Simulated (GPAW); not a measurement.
LiCNO (R3m), treated twice.

```xyz
4
Lattice="1.6440 0.9492 4.7621 -1.6440 0.9492 4.7621 0.0000 -1.8983 4.7621" Properties=species:S:1:pos:R:3 pbc="T T T"
Li    0.0000    0.0000    0.0751
C     0.0000    0.0000    7.1068
N     0.0000    0.0000    5.9139
O     0.0000    0.0000    8.3336
```

The cell and positions are those that the Materials Project relaxed with its own functionals (PBE, PBE+U or r2SCAN), kept fixed.

The first (GPAW, G0W0 on LDA, PAW, 4×4×4 mesh, 95 bands, screening to 96 eV, Godby-Needs plasmon pole) moved the gap on the mesh from 4.49 eV to 7.40 eV.

Q: What gap does the second give (GPAW, G0W0 on LDA, PAW, 4×4×4 mesh, 95 bands, screening to 96 eV, full frequency, Hilbert transform)?

7.44 eV, that is +0.04 eV from the first. These two treatments agree here; that need not hold for other pole counts or grids.

These stock PAW sets were not made for GW.

In the G0W0 run levels were corrected at 2 k points alone, so a gap called «on the mesh» is the least over those, and an edge elsewhere would be missed.

Measured cost of this study's runs, whether or not they are used above (GPAW, LDA, LiCNO, 4 atoms, cutoff 600 eV), all on 4 MPI ranks of Arm Neoverse V1, shared host:

| run | k-mesh | bands | screening cutoff | frequencies | wall time |
| --- | --- | --- | --- | --- | --- |
| SCF | 8×8×8 | – | – | – | 18 s |
| states at fixed density | 4×4×4 | 214 | – | – | 23 s |
| G0W0 | 4×4×4 | 95 | 96 eV | plasmon pole | 58 s |
| G0W0 | 4×4×4 | 95 | 96 eV | full frequency | 80 s |

Each time is that of one step. Some steps read the files of earlier runs, which need not all be listed here.

[Paths, hosts, dates, memory and timing lines, banners, echoed tables and standing remarks are left out of the program output.]

[Logs are printed without paths, hosts, clocks, repeated set-up lines and the standing remarks that a program may print on its own settings, such as how far it seeks lower states.]

[Runs of the session that timed out or met a known fault of the program may be left out.]

[Hosts, paths, dates, database ids (printed as entryN), source tags and the programs' standing remarks are cut or masked in the printed files.]
